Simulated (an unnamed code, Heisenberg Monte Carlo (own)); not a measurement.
**MnO (Manganosite): checking a spin model with pencil and paper**

Given the computed couplings of MnO (Manganosite), work out by hand what they imply, and check the program's own numbers.

Main program and level: unnamed code; PBE with U = 4 eV on Mn d; plane-wave spin-polarised DFT, collinear, default PAW files, exchange couplings from one run's states.

The experiments to compare with:

“Magnetic structure determination from the magnetic pair distribution function (mPDF): ground state of MnO” (2014, arxiv:1410.6377) quotes from earlier work for MnO, rock salt (powder): ordering temperature (Neel temperature) 118 K [literature value from earlier neutron diffraction studies, not measured on this sample].

In doubt: couplings from runs with rigid moments are approximate, which bears on exchange couplings and what follows from them.

## (1) The starting structure

It takes space group Fm-3m (No. 225, cubic). Conventional cell: a = 4.446 Å, b = 4.446 Å, c = 4.446 Å, α = 90.00°, β = 90.00°, γ = 90.00°. Nearest to Mn lie 6 O at 2.22 Å. O has 6 Mn at 2.22 Å nearest. Farther neighbours and most contacts between anions are not listed.

As a file:

```cif
data_structure
_symmetry_space_group_name_H-M 'P 1'
_symmetry_Int_Tables_number 1
_cell_length_a 3.1438
_cell_length_b 3.1438
_cell_length_c 6.2876
_cell_angle_alpha 60.000
_cell_angle_beta 60.000
_cell_angle_gamma 60.000
_cell_volume 43.94
loop_
_atom_site_label
_atom_site_type_symbol
_atom_site_fract_x
_atom_site_fract_y
_atom_site_fract_z
_atom_site_occupancy
Mn1 Mn 0.00000 0.00000 0.00000 1
Mn2 Mn 0.00000 0.00000 0.50000 1
O3 O 0.50000 0.50000 0.25000 1
O4 O 0.50000 0.50000 0.75000 1
```

## (2) Given

Contents of input.yaml:

```yaml
crystal:
  lattice:
    - [0.0, 2.223, 2.223]
    - [2.223, 0.0, 2.223]
    - [4.446, 4.446, 0.0]
  atoms:
    - { symbol: Mn, position: [0.0, 0.0, 0.0], spin: 4.2 }
    - { symbol: Mn, position: [0.0, 0.0, 0.5], spin: -4.2 }
    - { symbol: O, position: [0.5, 0.5, 0.25] }
    - { symbol: O, position: [0.5, 0.5, 0.75] }
magnetization:
  spin_polarized: true
kpoints:
  mp_grid: { grid: [10, 10, 5] }
  band_path:
    path:
      - [0.0, 0.0, 0.0]
      - [0.0, 0.0, -0.5]
      - [0.3125, 0.625, 0.125]
      - [0.3125, 0.6875, 0.5]
      - [0.5, 0.5, 0.5]
      - [0.0, 0.0, 0.0]
      - [0.34375, 0.6875, 0.6875]
    npoints: 11
hamiltonian:
  xc: pbe
  hubbard: { sites: [{ species: Mn, l: d, u_eff: 4.0 }] }
scf:
  occupations: { method: fermi_dirac, width: 0.05 }
  lower_state_search: "off"
output:
  write_bands: true
  eigenstates:
    nscf_kmesh: { grid: [10, 10, 5] }
    top_band: c31
    exchange_couplings: { magnetic: [{ species: Mn }], moments: rigid }
checkpoint:
  read: ground.run
```

The run is started by

```sh
$ dft run input.yaml --threads 2 --pin off --max-ram 5120MiB --backend cpu --events-out ev --progress --plain --runs-dir out
```

Numbers of over 12 decimals in the logs are rounded to 6 here.

Log:

```text
[...]
k-point 1 ↑: bands = [... 17 lower, 9.8718, 9.8718, 11.4469, 11.4469, 14.2496, 16.3574, 16.6089, 16.6089, ... 6 higher]
  k-point 2 ↑: bands = [... 17 lower, 9.5408, 9.5408, 11.7578, 11.7578, 15.4533, 16.0956, 16.5776, 16.5776, ... 6 higher]
  k-point 57 ↓: bands = [... 17 lower, 9.5388, 9.9029, 10.9542, 11.3923, 16.6639, 16.7955, 17.0489, 17.3860, ... 6 higher]
Occupation matrices written to <dir>
[key lines of the parts left out:]
SCF converged after 2 iterations
Magnetization: -0.0000 μB (21.0000 up, 21.0000 down)
Free energy (F): -8931.190171 eV
Fermi energy:    12.725185 eV
```

It took 12 s on 2 threads of Intel Xeon Platinum 8488C (Sapphire Rapids), shared host; peak memory 0.55 GiB.

This run about the antiferromagnetic state, at rigid moments, gave the couplings below. The convention is E = −Σ J_ij e_i·e_j over ordered pairs of unit vectors, so every pair counts twice and J > 0 favours parallel moments. The Mn atoms that carry the moments see the same couplings, so one of them stands for all; s is +1 for neighbours whose moment is parallel in this state and −1 for opposed ones.

```tsv
distance (Å)	neighbours z	s	J (meV)
3.14	6	+1	-3.78
3.14	6	-1	-3.94
4.45	6	-1	-3.42
5.45	6	+1	-0.0204
5.45	6	+1	-0.0152
5.45	12	-1	-0.023
6.29	6	+1	-0.127
6.29	6	+1	-0.121
7.03	12	+1	-0.0464
7.03	12	-1	-0.0505
```

Shells beyond 7.03 Å are left out: from this cut on the running sum stays, over the next shells, within 2.5 % of the sum out to 9.4 Å, so closeness to the program's value is partly built in; the exercise shows the formula.

## (3) Mean-field temperature

In mean field each spin sees h = 2 J₀ m along its own direction, with J₀ = Σ z s J (the 2 comes from counting each pair twice). For classical unit spins m = coth x − 1/x with x = h/k_BT, which is x/3 for small x, so order sets in at k_BT = 2 J₀/3.

| distance (Å) | z × s × J | term (meV) | running J₀ (meV) | 2 J₀/3k_B (K) |
| --- | --- | --- | --- | --- |
| 3.14 | 6 × (+1) × (-3.78) | -22.7 | -22.7 | -175 |
| 3.14 | 6 × (-1) × (-3.94) | 23.6 | 0.960 | 7.43 |
| 4.45 | 6 × (-1) × (-3.42) | 20.5 | 21.5 | 166 |
| 5.45 | 6 × (+1) × (-0.0204) | -0.122 | 21.4 | 165 |
| 5.45 | 6 × (+1) × (-0.0152) | -0.0912 | 21.3 | 165 |
| 5.45 | 12 × (-1) × (-0.023) | 0.276 | 21.5 | 167 |
| 6.29 | 6 × (+1) × (-0.127) | -0.762 | 20.8 | 161 |
| 6.29 | 6 × (+1) × (-0.121) | -0.726 | 20.1 | 155 |
| 7.03 | 12 × (+1) × (-0.0464) | -0.557 | 19.5 | 151 |
| 7.03 | 12 × (-1) × (-0.0505) | 0.606 | 20.1 | 156 |

With k_B = 0.08617 meV/K: T = 2 × 20.10 / (3 × 0.08617) = 156 K. The program, summing all shells, gives 157 K.

## (4) Energies of other orders

The energy of a collinear order is −Σ z s J a spin, with the signs s of that order. Summed by program over every pair out to 9.4 Å, against the free energies of self-consistent runs at a smearing of 0.05 eV (meV a magnetic atom, above «antiferro q=(0,0,1/2) +−»; q in fractions of the reciprocal vectors of the smallest cell):

| typed order | from the couplings | self-consistent | largest moment (μB) |
| --- | --- | --- | --- |
| antiferro q=(0,1/2,1/2) +− | 26.2 | 20.5 | 4.27 |
| ferro + | 90.4 | 76.7 | 4.28 |

## (5) What came out

| Quantity | Value |
| --- | --- |
| J₀ from the table | 20.1 meV |
| mean-field temperature by hand | 156 K |
| mean-field temperature of the program | 157 K |

In words: The table gives J₀ = 20.1 meV and a mean-field temperature of 156 K, 0.64 % from the program's value. Summed by distance, the neighbours at 4.45 Å support the order most, with 20.5 meV. The negative terms, 6 of 10, work against the order and lower J₀ by 24.9 meV together. The couplings miss the energies of the other orders by up to 28 %; leaving out the last 1 Å of pairs moves the sums by up to 0.0930 meV. Fluctuations lower the estimate: 88.6 K by Tyablikov, 83.1 K by Monte Carlo (own code), smoothed heat-capacity peak and 90.7 K by its susceptibility peak, against 157 K in mean field.

What this leaves open: The temperatures are classical; the common factor (S+1)/S = 1.4 would raise each of them, so which level comes nearest to experiment can rest on a cancellation. On simple test lattices, Monte Carlo cells of this size put the heat-capacity peak about 5 % under the transition. This exercise is set only for crystals whose listed pairs give the program's mean-field value within 4 %, so that agreement is no test of the method. Temperatures are for classical spins of fixed length. Couplings at rigid moments can miss size and sign. The cell is a database entry; whether it is the phase that this substance takes at low temperature was not checked, so the results belong to this structure alone. The program's own search for lower states was off in the run that this rests on.

Comparison with the measured values:

| quantity | measured | mean field, by hand | Tyablikov | Monte Carlo (own code), smoothed heat-capacity peak | its susceptibility peak |
| --- | --- | --- | --- | --- | --- |
| ordering temperature (K) | 118 | 156 (+31.8 %) | 89 (-25.0 %) | 83 (-29.6 %) | 91 (-23.1 %) |

Measured values from arxiv:1410.6377 (2014).

Verdict: For the ordering temperature, of the levels listed nearest comes its susceptibility peak (-23.1 %) and farthest mean field, by hand (+31.8 %). No cell relaxation is part of this session.

[Logs and program files are shortened in this print: banners, set-up blocks, solver, clock and traceback lines can be left out without a mark of their own.]

[Logs are printed without paths, hosts, clocks, repeated set-up lines and the standing remarks that a program may print on its own settings, such as how far it seeks lower states.]

[Hosts, paths, dates, database ids (printed as entryN), source tags and the programs' standing remarks are cut or masked in the printed files.]

[Where a cell is said to come from a database of computed structures, the database is the Materials Project.]
